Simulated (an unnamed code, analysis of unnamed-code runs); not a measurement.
# Se_Br in monolayer BiBr3: energy, spin and levels, part 2 of 2

Question: what does Se_Br cost in monolayer BiBr3, which spin state does it take, and where do its states lie against the vacuum level? Model: a cell of 32 host atoms with 1 Br taken out and 1 Se put in, with vacuum above and below.

unnamed code; plane-wave PAW DFT, PBEsol; supercells relaxed in a periodic cell with vacuum, the primitive cell and the final single points with the Coulomb interaction cut along the normal.

So far. Step 4 (Band edges against the vacuum level): The band edges were searched for over the zone, on the density of this mesh. The valence top lies 7.18 eV and the conduction bottom 4.21 eV below the vacuum level: a gap of 2.97 eV. Step 5 (Relaxing the neutral defect): With the common shift of the atoms taken out, the largest displacement is 0.66 Å, and the sheet with its defect is 0.43 Å thicker than the perfect one.

## Step 6: Energies and states on the vacuum scale

Single points with the cut-off give energies without the images along the normal, and levels against the vacuum; the images in the plane remain.

The cell differs from the one that the last finished run ended in (c 17.000 → 34.000 Å).

q0_M1.point.pbesol/input.yaml

```yaml
crystal:
  lattice:
    - [14.42865602, -0.01289551, 0.0]
    - [-7.20163727, 12.50290772, 0.0]
    - [0.0, 0.0, 34.0]
  atoms:
    - { symbol: Bi, position: [0.34457584, 0.00677428, 0.50227485] }
    - { symbol: Bi, position: [-0.00082601, 0.3404966, 0.49574227] }
[... 2 atom lines left out ...]
    - { symbol: Br, position: [0.35859145, 0.19338468, 0.54502398] }
[... 3 atom lines left out ...]
    - { symbol: Bi, position: [0.33450257, 0.48948703, 0.49870812] }
[... 3 atom lines left out ...]
    - { symbol: Br, position: [0.35597805, 0.65131057, 0.55373195] }
[... 1 atom line left out ...]
    - { symbol: Br, position: [0.50459465, 0.66779762, 0.45665769] }
[... 2 atom lines left out ...]
    - { symbol: Bi, position: [0.51460802, 0.34407556, 0.49118036] }
[... 8 atom lines left out ...]
    - { symbol: Se, position: [0.45964118, 0.44242411, 0.55006576] }
[... 4 atom lines left out ...]
    - { symbol: Br, position: [0.65768289, 0.98220227, 0.45309369] }
  periodic: [true, true, false]
basis:
  ecutwfc: 420
  xc_grid: 2
hamiltonian:
  xc: pbesol
kpoints:
  mp_grid: { grid: [1, 1, 1] }
magnetization:
  spin_polarized: true
  initial_magnetization: 1
  spin_locking: { lock_magnetization: hard }
scf:
  occupations: { method: fixed }
  max_iter: 80
output:
  forces: true
  eigenvalues: true
  eigenstates: { localisation: true }
  populations: true
  band_densities: [{ bands: [v1, v1] }, { bands: [c1, c1] }]
  write_density: true
  write_potential: true
  volumetric_format: npy
checkpoint:
  write: "../q0_M1.point.pbesol.run"
  compress: false
  write_wavefunctions: false
  write_every: 100000
```

Command:

```
$ dft run input.yaml --threads 4 --pin off --max-ram 10362MiB --backend cpu --events-out ev --progress --plain --runs-dir out
```

Wall time 2.5 min (4 threads of Arm Neoverse V2, shared host); peak memory 7.1 GiB.

With the cut-off the largest force on the relaxed structure is 0.007 eV/Å, so the structure stays at rest.

States next to the filling edge at the first k-point, on the run's own zero (eigenstates.tsv). The participation number counts the atoms that a state is spread over, of 32; bands count from 0.

```
spin  band  energy (eV)  occupation  participation  largest share on  share
down   142       -7.270        1.00           18.2              Br21   0.09
down   143       -7.232        1.00           14.8              Br30   0.12
down   144       -7.198        1.00           20.5               Br8   0.09
down   145       -7.176        1.00           19.7              Br20   0.08
down   146       -6.991        1.00            7.1              Se27   0.28
down   147       -6.880        1.00            6.6              Se27   0.34
down   148       -6.212        0.00            2.2              Se27   0.65
down   149       -4.161        0.00           24.0              Bi26   0.09
down   150       -3.792        0.00           20.4              Bi25   0.09
down   151       -3.749        0.00           21.3               Bi9   0.09
down   152       -3.689        0.00           19.3              Bi17   0.11
  up   143       -7.246        1.00           17.4              Br30   0.10
  up   144       -7.211        1.00           20.0              Br30   0.09
  up   145       -7.179        1.00           19.7              Br20   0.08
  up   146       -7.072        1.00           11.2              Se27   0.20
  up   147       -7.039        1.00            6.9              Se27   0.35
  up   148       -6.913        1.00            6.9              Se27   0.32
  up   149       -4.174        0.00           23.9              Bi26   0.09
  up   150       -3.803        0.00           20.2              Bi26   0.09
  up   151       -3.758        0.00           21.4               Bi9   0.09
  up   152       -3.694        0.00           19.5              Bi17   0.11
  up   153       -3.551        0.00           21.0               Bi1   0.10
```

Under PBEsol at the zone centre alone, the highest filled state is spin down, spread over 7 of 32 atoms, and the lowest empty one, 0.67 eV above it, is spin down, spread over 2 of 32 atoms.

Valence electrons by atom (Löwdin), nearest atoms first, with the excess over far atoms of the same element, which can also hold differences between inequivalent host sites (the log counts sites from 0):

```csv
atom,distance from the centre (Å),electrons,excess
Se27,0.67,16.126,-
Bi9,2.84,14.160,0.041
Bi18,3.05,14.153,0.034
Br13,3.70,7.256,0.009
Br5,3.77,7.213,-0.034
Br15,3.97,7.254,0.007
Br20,3.99,7.248,0.001
Br6,4.14,7.249,0.002
```

The largest moments in the atoms' spheres: Se27 0.51, Br5 0.13, Br14 0.03, Br4 0.02, Bi1 0.02, Bi18 -0.01 μB.

Spin density in the cb plane at fractional x = 0.495, through the centre, with atoms of Br and Bi and Se within 0.45 Å of it.

Ten even steps from '0' (0.00 e/Å³) to '9' (0.20 e/Å³), each cell a mean:
```
00000000000000000000000000000000000000000000
00000000000000000000000000000000000000000000
00000000000000000000000000000000000000000000
00000000000000000000000000000000000000000000
00000000000000000000000000000000000000000000
00000000000000000000000000000000000000000000
00000000000000000000000000000000000000000000
00000000000000000000000000000000000000000000
00000000000000000000000000000000000000000000
00000000000000000000000000000000000000000000
00000000000000000000122110000000000000000000
00000000000000000001489620000000000000000000
00000000000000000001477510000000000000000000
00000000000000000000011000000000000000000000
00000000000000000000001000000000000000000000
00000000000000000000000000000000000000000000
00000000000000000000000000000000000000000000
00000000000000000000000000000000000000000000
00000000000000000000000000000000000000000000
00000000000000000000000000000000000000000000
00000000000000000000000000000000000000000000
00000000000000000000000000000000000000000000
00000000000000000000000000000000000000000000
00000000000000000000000000000000000000000000
```
Columns run along c (16.0 Å, from fractional 0.31 to 0.78 of the cell), rows up along b (14.4 Å). Atoms in or near the plane, at fractional coordinates: Br at (0.45, 0.15), Br at (0.46, 0.67), Bi at (0.49, 0.34), Br at (0.55, 0.99), Bi at (0.51, 0.83), Se at (0.55, 0.44).

Valence density in the cb plane at fractional x = 0.495, through the centre, with atoms of Br and Bi and Se within 0.45 Å of it. It is the smooth field of the valence electrons, not physical close to the nuclei.

Ten steps, logarithmic in the rise over the least value, from '0' (0.0 e/Å³) to '9' (6.3 e/Å³), each cell a mean:
```
00000000000000000123564565210000000000000000
00000000000000111223455543100000000000000000
00000000000001124565433221000000000000000000
00000000000001247999632100000000000000000000
00000000000001247999741100000000000000000000
00000000000122335676421100000000000000000000
00000000002355554322111100000000000000000000
00000000013565564311001000000000000000000000
00000000013565564210000000000000000000000000
00000000001345543110000000000000000000000000
00000000000112211111122210000000000000000000
00000000000000000112345532100000000000000000
00000000000000001123589853100000000000000000
00000000000111122334578753100000000000000000
00000000000112357764444331000000000000000000
00000000000013589985321110000000000000000000
00000000000012579975311100000000000000000000
00000000000122345543211100000000000000000000
00000000012344432211111000000000000000000000
00000000124655653110000000000000000000000000
00000000124654653210000000000000000000000000
00000000013555542111111110000000000000000000
00000000001223221112345542100000000000000000
00000000000000000113565564210000000000000000
```
Columns run along c (16.0 Å, from fractional 0.31 to 0.78 of the cell), rows up along b (14.4 Å). Atoms in or near the plane, at fractional coordinates: Br at (0.45, 0.15), Br at (0.46, 0.67), Bi at (0.49, 0.34), Br at (0.55, 0.99), Bi at (0.51, 0.83), Se at (0.55, 0.44).

Electrostatic potential energy in the cb plane at fractional x = 0.495, through the centre, with atoms of Br and Bi and Se within 0.45 Å of it. With pseudopotentials it is smooth inside the atoms' cores, unlike the true potential.

Ten even steps from '0' (-56 eV) to '9' (0 eV), each cell a mean:
```
99999999999999999999600017999999999999999999
99999999999999999888864579999999999999999999
99999999999999987545789999999999999999999999
99999999999999862000379999999999999999999999
99999999999999861000378999999999999999999999
99999999999999986434789999999999999999999999
99999999999975578888999999999999999999999999
99999999999600027999999999999999999999999999
99999999999610028999999999999999999999999999
99999999999976689999999999999999999999999999
99999999999999999999999999999999999999999999
99999999999999999999866689999999999999999999
99999999999999999998656568999999999999999999
99999999999999988888755568999999999999999999
99999999999998753357887899999999999999999999
99999999999998500004899999999999999999999999
99999999999998610015899999999999999999999999
99999999999999876678999999999999999999999999
99999999999877889999999999999999999999999999
99999999998300169999999999999999999999999999
99999999997100059999999999999999999999999999
99999999999743589999999999999999999999999999
99999999999999999999986789999999999999999999
99999999999999999999610027999999999999999999
```
Columns run along c (16.0 Å, from fractional 0.31 to 0.78 of the cell; values clipped at the 3rd and 97th percentile), rows up along b (14.4 Å). Atoms in or near the plane, at fractional coordinates: Br at (0.45, 0.15), Br at (0.46, 0.67), Bi at (0.49, 0.34), Br at (0.55, 0.99), Bi at (0.51, 0.83), Se at (0.55, 0.44).

Formation energy from total energies, with Br (solid Br2 (Cmce)) and Se (trigonal (grey) selenium) as references:

| total moment (μB) | formation energy (eV) |
| --- | --- |
| 1 | 1.96 |

At the limits that the elements set: 1.00 eV (Bi-rich) and 1.96 eV (Br-rich); other compounds of these elements are not counted.

Levels in the gap that spread over about a quarter of the atoms at most (wider ones, and those within about 0.1 eV of an edge, are left out):

```csv
spin,occupation,above the perfect sheet's valence top (eV),atoms it spreads over
down,1.00,0.19,7.1
down,1.00,0.30,6.6
down,0.00,0.97,2.2
up,1.00,0.14,6.9
up,1.00,0.27,6.9
```

## Step 7: What came out

```json
{"valence top of the perfect sheet below vacuum": "7.18 eV", "gap of the perfect sheet (PBEsol)": "2.97 eV", "largest displacement, common shift taken out": "0.66 Å", "atoms nearest to the centre": "Se 0.67, Bi 2.84, Bi 3.05, Br 3.70, Br 3.77, Br 3.97, Br 3.99 Å", "formation energy, elements as references (PBEsol)": "1.96 eV", "moment of the lowest state among those obtained": "1 μB", "levels over 0.1 eV inside the gap, on about a quarter of the atoms or fewer": "5", "further levels over 0.1 eV inside the gap, spread wider": "1"}
```

What this shows: Under PBEsol the neutral defect costs 1.96 eV against the perfect sheet and the elements' reference phases, with the moment held at 1 μB, the only one obtained. 5 localised Kohn–Sham levels lie inside the gap, counting those on about a quarter of the atoms or fewer and clear of the band edges; the highest filled one is 0.30 eV above the valence top; the lowest empty one is 2.01 eV below the conduction bottom. 1 more level lies inside the gap, spread over more atoms. Not obtained: single point, charge 0, PBE0 at 1 μB (time limit). Keep in mind: the images lie 14.4 Å apart in the plane; semilocal functionals make the gap too small and spread bound carriers; Kohn–Sham levels are not transition levels, and excitons, strong in sheets, are left out; spin–orbit coupling, which matters for the heavy atoms here, is left out; a free-standing sheet, no substrate.

[Logs are printed without paths, hosts, clocks, repeated set-up lines and the standing remarks that a program may print on its own settings, such as how far it seeks lower states.]

[Hosts, paths, dates, database ids (printed as entryN), source tags and the programs' standing remarks are cut or masked in the printed files.]

[Maps of the electrostatic potential energy from the unnamed code leave out the sawtooth potential of an applied field or a dipole correction, so their vacuum need not be flat.]
